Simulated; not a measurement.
# The antisite Sr_Cd in SrCd2P2 (P-3m1) at charge −1, part 2 of 3

Wanted: the geometry of Sr_Cd at charge −1 in SrCd2P2 (P-3m1), and the states that it brings. We take a cell of 40 host atoms with 1 Cd taken out and 1 Sr put in.

Plane-wave PAW DFT, PBEsol and LDA; relaxation and single points of a defect supercell at fixed charge in a uniform background.

So far: The starting structure; Relaxation, PBEsol.

### Step 2. Relaxation, PBEsol (continued)

Level of this step: plane-wave PAW DFT, PBEsol; relaxation of all atoms of a defect supercell at fixed charge in a uniform background.

Relaxation path:

```
step  energy less that of the first step (eV)  largest force component (eV/Å)
   1                                   0.0000                          1.9460
   2                                  -0.8284                          0.5082
   3                                  -0.8447                          0.3881
   4                                  -0.9610                          0.1021
   5                                  -0.9706                          0.1323
   6                                  -0.9823                          0.2535
   7                                  -1.0079                          0.1386
   8                                  -1.0584                          0.1609
   9                                  -1.0787                          0.0621
  10                                  -1.0814                          0.0247
  11                                  -1.0840                          0.0327
  12                                  -1.0851                          0.0504
  13                                  -1.0872                          0.0155
  14                                  -1.0879                          0.0089
  15                                  -1.0880                          0.0144
  16                                  -1.0881                          0.0061
```

The atoms that moved most (Å, from the sites as typed, ahead of the random displacement, the mean shift of all atoms taken out):

```
atom      dx      dy      dz  length
 P20  -0.070   0.140  -0.550   0.572
Cd38   0.297   0.104  -0.037   0.316
Sr18  -0.225   0.158   0.129   0.303
Cd17  -0.168  -0.034   0.195   0.259
 P39  -0.055  -0.066   0.178   0.198
 P19   0.012  -0.050   0.181   0.188
 Cd8   0.038  -0.165  -0.051   0.176
 P40   0.145  -0.036   0.073   0.167
```

The relaxed structure:

```xyz
40
Lattice="8.6185 0.0000 0.0000 -4.3092 7.4638 0.0000 0.0000 0.0000 14.3685" Properties=species:S:1:pos:R:3 pbc="T T T"
Sr   -0.0254   -0.0127    0.0390
Cd    0.0081    2.5307    4.5692
Cd    2.1541    1.2179    2.6082
P     2.1603    1.2746    5.3169
P    -0.0268    2.4809    1.8599
Sr   -0.1006    0.0738    7.1284
Cd    0.0205    2.4599   11.7938
Cd    2.1889    1.0812    9.7571
P     2.1805    1.2132   12.5377
P     0.0554    2.4384    9.0243
Sr   -2.1694    3.6993    0.0479
Cd   -2.1776    6.2515    4.6513
Cd   -0.0172    4.9690    2.6072
P     0.0247    4.9937    5.3348
P    -2.1791    6.2162    1.8674
Sr   -2.1699    3.7225    7.0933
Cd   -2.3260    6.1879   11.9449
Sr   -0.2283    5.1355    9.9371
P     0.0091    4.9279   12.7385
P    -2.2281    6.3617    8.4512
Sr    4.2987   -0.0180    0.0092
Cd    4.2726    2.5246    4.5382
Cd    6.4572    1.2164    2.5757
P     6.4621    1.2774    5.2736
P     4.2864    2.4709    1.8323
Sr    4.3657    0.0774    7.0913
Cd    4.3030    2.5227   11.7606
Cd    6.4945    1.2243    9.7611
P     6.4747    1.2198   12.5466
P     4.3176    2.5272    9.0602
Sr    2.1265    3.6926    0.0736
Cd    2.1443    6.2326    4.5587
Cd    4.3137    4.9580    2.5823
P     4.3002    4.9832    5.3107
P     2.1242    6.2047    1.8510
Sr    2.1956    3.7294    7.2214
Cd    2.1918    6.1768   11.8159
Cd    4.6026    5.0813    9.7716
P     4.2513    4.9113   12.7352
P     2.2967    6.1855    9.0742
```

The largest force component ends at 0.0061 eV/Å, within the tolerance of 0.01 eV/Å. The energy fell by 1.09 eV, counted from the randomly displaced start.

Neighbours of Sr18 at the end:

```
atom  distance (Å)
 P20         2.777
 P19         2.819
 P10         2.861
 P40         2.868
Cd17         3.088
Cd37         3.236
 Cd7         3.266
Sr16         3.722
Sr26         3.737
```

### Step 3. Single point on the relaxed structure

The relaxed structure is kept and the sampling changed to a 2×2×2 shifted mesh. This run also reports how far each state near the gap is spread, and the spin density at the nuclei.

The sampling is now a 2×2×2 shifted mesh.

qm1_M1.point/input.yaml

```yaml
crystal:
  checkpoint: "../qm1_M1.relax.run"
  host: checkpoint
total_charge: -1
basis:
  ecutwfc: 420
  xc_grid: 2
hamiltonian:
  xc: pbesol
kpoints:
  mp_grid: { grid: [2, 2, 2], shift: [0.5, 0.5, 0.5] }
magnetization:
  spin_polarized: true
  initial_magnetization: 1
  spin_locking: { lock_magnetization: hard }
scf:
  occupations: { method: fermi_dirac, width: 0.01 }
  max_iter: 60
output:
  forces: true
  eigenvalues: true
  charged_corrections:
    epsilon: [12.07, 12.07, 10.95]
    static_epsilon: [18.72, 18.72, 23.61]
    defect_position: [0.333333, 0.666667, 0.682564]
  eigenstates: { localisation: true }
  populations: true
  efg: {}
  band_densities: [{ bands: [v1, v1] }, { bands: [c1, c1] }]
  write_density: true
  write_potential: true
  volumetric_format: npy
  elf: true
checkpoint:
  read: "../qm1_M1.relax.run"
  write: "../qm1_M1.point.run"
  compress: false
  write_wavefunctions: false
  write_every: 100000
```

On the command line:

```bash
$ dft run input.yaml --threads 4 --pin off --max-ram 6594MiB --backend cpu --events-out ev --progress --plain --runs-dir out
```

Numbers of over 12 decimals in the logs are rounded to 6 here.

Output:

```text
[...]
crystal.checkpoint: the structure is that of <dir>, a `relax` run, at its step 16: its result, under pbesol at a charge of -1 e; 40 atoms read, 0 with a starting moment; crystal.structure_sha256 for this input is
Sr, Cd: output.efg is read without spin–orbit coupling, which moves field gradients at and beside such atoms by some per cent and up to a factor of two; PAW files take it under magnetization.noncollinear and magnetization.spin_orbit
[...]
Crystal: 40 atoms, lattice volume = 924.281 Å³
Basis set: ecut = 420 eV, 18007 PW (Γ), exchange–correlation on 120×120×200 points (8 copies of the dense FFT grid, shifted against one another)
Bands: 284, of which v1, the nominal top of the filled ones, is band 236 counted from 1 (235 counted from 0)
Symmetry: 1 space group operations
[...]
k-points: 4 of 8 (time reversal used)
[...]
Starting moments: Σ|m| = 1 μB on 40 of 40 sites; this step starts from the density that it was given
[...]
iter 1 solved again at ethr=5.39e-5 eV; its pass at ethr=3.10e-3 eV (dr2=2.54e-1 eV) is discarded
SCF iter   1: F=—  HF=-166045.744927 eV  |F-HF|=—  |Δ(HF+E_count)|=         —  Δρ=2.04e-3 (↑2.04e-3 ↓1.81e-3)  dr2=2.56e-1  dr2_m=4.41e-3  M=1.000 μB ∫|m|=1.048 μB  β_m=0.30  ethr=5.39e-5  ⟨swp⟩=6.5  Hψ=15130  notcnv=0  defer=2
[...]
spin=Collinear: Kerker preconditioning applied to the charge; magnetization (m = ρ↑ − ρ↓) channel mixes plain (no charge-response kernel on spin).
SCF iter   2: F=—  HF=-166045.729552 eV  |F-HF|=—  |Δ(HF+E_count)|=   1.54e-2  Δρ=1.55e-3 (↑1.55e-3 ↓1.38e-3)  dr2=1.75e-1  dr2_m=2.46e-3  M=1.000 μB ∫|m|=1.045 μB  β_m=0.65  ethr=5.39e-5  ⟨swp⟩=1.6  Hψ=2365  notcnv=0
[...]
SCF iter  13: F=-166045.697532 eV  HF=-166045.697532 eV  |F-HF|=5.97e-9  |Δ(HF+E_count)|=   4.83e-9  Δρ=2.60e-7 (↑2.56e-7 ↓2.60e-7)  dr2=1.09e-8  dr2_m=5.62e-12  M=1.000 μB ∫|m|=1.044 μB  ethr=1.64e-11  ⟨swp⟩=9.0  Hψ=13388  notcnv=0
SCF 1 converged in 13 iterations: F = -166045.697532 eV  dr2 = 1.09e-8
[...]
SCF converged after 13 iterations
Stability checked in part: among states of this total moment the steps that led to this state did not find it unstable. No probe was made; neither looks for a lower state of another moment (fixed_total_moment; see scf.lower_state_search)
Magnetization: 1.0000 μB (236.0000 up, 235.0000 down)
Absolute magnetization: 1.0480 μB (∫|ρ↑−ρ↓|, with the PAW one-centre terms)
[...]
Per-site moments (μB) at R_I (Å): [(0.013536, 1.254441), (0.00402398, 1.063961), (0.00318605, 1.061981), [... 37 left out ...]
Free energy (F): -166045.697532 eV
[...]
Internal energy: -166045.693314 eV  (E = F + TS)
E sigma→0 (E₀):  -166045.695423 eV
Entropy (-TS):   -0.004218 eV (-0.105 meV/atom)
Fermi energy:    10.936772 (↑ 10.942361, ↓ 10.242892) eV
[...]
--- Forces (eV/Å), atoms counted from 1 ---
  atom   1  Sr    -0.00800647     0.04793009     0.03761934
  atom   2  Cd     0.09322373    -0.07065806    -0.04875434
  [... 4 atoms left out ...]
  atom   7  Cd     0.04032643    -0.08269107    -0.07211848
  [... 2 atoms left out ...]
  atom  10  P     -0.11036177     0.00829260     0.03820015
  [... 5 atoms left out ...]
  atom  16  Sr    -0.02643129    -0.04443155    -0.02464836
  atom  17  Cd     0.15394967     0.02461573     0.11148612
  atom  18  Sr     0.33642319    -0.18782912    -0.16023897
  atom  19  P     -0.13955792     0.12887359     0.11381633
  atom  20  P      0.00783515    -0.14666004    -0.11870143
  [... 15 atoms left out ...]
  atom  36  Sr    -0.02463009     0.02136623    -0.05813007
  atom  37  Cd     0.06742100    -0.00954343    -0.06599546
  [... 2 atoms left out ...]
  atom  40  P     -0.02570268     0.10926285     0.04030535
  max |Σ_I F_I| component: 3.62e-5 eV/Å
--- PAW observables at the nuclei: V_zz in 10²¹ V/m², potentials from the cell's mean, atoms counted from 1 ---
  [... 12 lines on atoms farther from the defect left out ...]
  atom   7  Cd V_zz =    +3.085699   η = 0.2122   by run symmetry: allowed
            electrostatic potential = -7706.108389 V   contact ρ = 1034396.550857 e/Å³   contact ρ_s (e/Å³): all electrons +0.129896, valence +0.130672
  [... 4 lines on atoms farther from the defect left out ...]
  atom  10  P  V_zz =    -5.976878   η = 0.0192   by run symmetry: allowed
[...]
atom  16  Sr V_zz =    -2.050073   η = 0.2689   by run symmetry: allowed
[...]
atom  17  Cd V_zz =    -7.522960   η = 0.8857   by run symmetry: allowed
[...]
atom  18  Sr V_zz =    -5.380734   η = 0.7964   by run symmetry: allowed
[...]
atom  19  P  V_zz =    -6.545524   η = 0.2186   by run symmetry: allowed
[...]
atom  20  P  V_zz =    -8.558371   η = 0.0782   by run symmetry: allowed
[...]
atom  36  Sr V_zz =    +0.555257   η = 0.6101   by run symmetry: allowed
[...]
atom  37  Cd V_zz =    +2.832766   η = 0.5346   by run symmetry: allowed
[...]
atom  40  P  V_zz =    -5.852312   η = 0.1384   by run symmetry: allowed
[...]
F Makov-Payne    = n/a  (the rows are of the electrons' constant alone; dft place-levels tells what screens the charge)
[...]
--- Band table (eV; the first three rows and the last of 8) ---
[...]
[... further k-points left out ...]
--- Löwdin populations: 40 sites ---
  site symbol       q [e]    m [muB]
     0     Sr      8.4719     0.0053
     1     Cd     18.8317     0.0050
  [... 4 atoms left out ...]
     6     Cd     18.8502     0.0020
  [... 2 atoms left out ...]
     9      P      6.5916    -0.0003
  [... 5 atoms left out ...]
    15     Sr      8.4717     0.0040
    16     Cd     18.9852     0.0961
    17     Sr      8.5319     0.0206
    18      P      6.5631     0.0265
    19      P      6.5765     0.0937
  [... 15 atoms left out ...]
    35     Sr      8.4717     0.0025
    36     Cd     18.8499     0.0020
  [... 2 atoms left out ...]
    39      P      6.5845    -0.0002
  spilling = 0.015278 (of n_electrons = 471.000000)
--- Band densities, each state counted as filled ---
  window                                       electrons  max residual (eV)  cut levels
  bands: [v1, v1]                    1.000000 + 1.000000             1.3e-4           0
  bands: [c1, c1]                    1.000000 + 1.000000             1.1e-4           0
```

It took 2 min on 4 threads of Intel Xeon Platinum 8488C (Sapphire Rapids), shared host; peak memory 5 GiB.

Under PBEsol at a 2×2×2 shifted mesh the largest force component on this structure is 0.34 eV/Å, so it isn't at rest in these settings.

States next to the filling edge at the first k-point, on the run's own zero (eigenstates.tsv). The participation number counts the atoms that a state is spread over, of 40; bands count from 0.

```
spin  band  energy (eV)  occupation  participation  largest share on  share
down   229        8.802        1.00           22.0               P25   0.11
down   230        8.854        1.00           23.5               P10   0.10
down   231        8.905        1.00           21.2               P40   0.09
down   232        8.972        1.00           22.6               P10   0.13
down   233        9.054        1.00           15.4               P20   0.18
down   234        9.371        1.00           22.8               P20   0.12
down   235       11.122        0.00           12.0              Cd17   0.19
down   236       11.575        0.00           28.4              Sr16   0.08
down   237       11.710        0.00           32.9              Sr36   0.06
down   238       11.771        0.00           34.4               Sr1   0.05
down   239       11.827        0.00           33.2               Sr1   0.06
  up   230        8.839        1.00           23.2               P10   0.10
  up   231        8.879        1.00           21.6               P40   0.09
  up   232        8.953        1.00           23.2               P10   0.12
  up   233        9.034        1.00           15.6               P20   0.18
  up   234        9.351        1.00           23.7               P20   0.10
  up   235       10.919        0.91           11.1              Cd17   0.20
  up   236       11.542        0.00           28.1              Sr16   0.08
  up   237       11.682        0.00           33.3              Sr26   0.05
  up   238       11.743        0.00           34.2               Sr1   0.05
  up   239       11.798        0.00           32.9               Sr1   0.06
  up   240       11.864        0.00           35.1              Cd37   0.05
```

Valence electrons by atom (Löwdin), nearest atoms first, with the excess over far atoms of the same element, which can also hold differences between inequivalent host sites (the log counts sites from 0):

```
atom  distance from the centre (Å)  electrons  excess
Sr18                          0.31      8.532   0.061
 P10                          2.66      6.592   0.053
 P40                          2.70      6.585   0.046
 P19                          2.93      6.563   0.025
 P20                          2.95      6.577   0.038
 Cd7                          3.21     18.850   0.019
Cd37                          3.21     18.850   0.018
Cd17                          3.38     18.985   0.154
```

The largest moments in the atoms' spheres: P20 0.06, Cd17 0.04, P39 0.04, Sr18 0.02, Sr31 0.02, Cd38 0.02 μB.

Isotropic hyperfine couplings from the contact spin densities (Fermi contact term with core polarisation, no dipolar part), the largest:

```
atom  isotope  distance from the centre (Å)  contact spin density (e/Å³)  A (MHz)
Cd17    111Cd                          3.38                         8.44  -1190.5
Cd38    111Cd                          4.02                         2.32   -327.5
 P20      31P                          2.95                        0.563    151.2
 P39      31P                          5.16                        0.543    145.8
Cd32    111Cd                          5.81                        0.581    -82.0
 Cd2    111Cd                          5.78                        0.517    -73.0
Cd23    111Cd                          8.32                        0.403    -56.8
 P19      31P                          2.93                        0.209     56.2
  P9      31P                          5.07                        0.208     55.8
Cd13    111Cd                          7.17                        0.356    -50.3
```

Spin density in the ac plane at fractional y = 0.667, through the centre, with atoms of Cd and P and Sr within 0.45 Å of it.

Ten even steps from '_' (-0.06 × 1e-2 e/Å³) to '@' (2.37 × 1e-2 e/Å³), each cell a mean:
```
____......__________......__....--++**++--..____
______......::____..::::..____..::==****..______
__________..::..__......______________....====..
__..::..______::--::______________..==**##**::__
==**##**--..__..::::..______________......____::
%%@@@@%%**--__..::::..__________________..::--**
******++--::__..::..________________..--::::::==
......______..__::--..__________________::==....
__________....__::--::..__________________....__
__________________..____________________________
________________________________________________
____....________________________________________
__........______________________________________
________________________________________________
________________________________________________
__________________....____________________..____
________________......____________________..____
________________________________________________
________________________________________________
________________..______________________..______
________________________________________________
________________________________________________
__________________________________............__
______________________________..::------::..____
```
Columns run along a (8.6 Å), rows up along c (14.4 Å). Atoms in or near the plane, at fractional coordinates: Cd at (0.33, 0.18), P at (0.34, 0.37), Sr at (0.32, 0.69), P at (0.33, 0.89), Cd at (0.83, 0.18), P at (0.83, 0.37), Cd at (0.87, 0.68), P at (0.82, 0.89).

Valence density in the ac plane at fractional y = 0.667, through the centre, with atoms of Cd and P and Sr within 0.45 Å of it. It is the smooth field of the valence electrons, not physical close to the nuclei.

Ten steps, logarithmic in the rise over the least value, from '_' (0 e/Å³) to '@' (21 e/Å³), each cell a mean:
```
____________..........______________........____
__________..::::::::::..________....::::::::::..
..______..::::....::::....______..::::....::::..
............::::::::::............::::::::::::..
......____......::....____......................
__________..::::::..__________________..........
..______..--++++++==::______________::==**##++::
..______..==++++++==::______..____..--##@@@@%%==
....____..::--====::..__............::++####++::
........__________________........____..........
__......________________________________________
__....______________________..__________________
________________________________________________
__________..::::::::....__________..::::::::....
..______..::::::..::::....______..::::::..::::..
..........::::::::::::............::::::::::::..
____..____....::::::....__..........::::::::....
____________..::::....______________....::....__
__________..==####**--..__________..==**##++--..
..____....--##@@@@%%++....______..::**@@@@%%++::
..........::==**##++--............::==####**--..
........____........____........____..........__
________________________________________________
________________________________________________
```
Columns run along a (8.6 Å), rows up along c (14.4 Å). Atoms in or near the plane, at fractional coordinates: Cd at (0.33, 0.18), P at (0.34, 0.37), Sr at (0.32, 0.69), P at (0.33, 0.89), Cd at (0.83, 0.18), P at (0.83, 0.37), Cd at (0.87, 0.68), P at (0.82, 0.89).

(Continued in part 3 of 3.)

[Logs are printed without paths, hosts, clocks, repeated set-up lines and the standing remarks that a program may print on its own settings, such as how far it seeks lower states.]

[Hosts, paths, dates, database ids (printed as entryN), source tags and the programs' standing remarks are cut or masked in the printed files.]

[A defect's name tells the site on which it was built; relaxed atoms can leave that site.]

[For some hosts the program warned that the k-mesh of the response run may be too coarse for force constants and the static dielectric constant; such warnings are not shown here.]
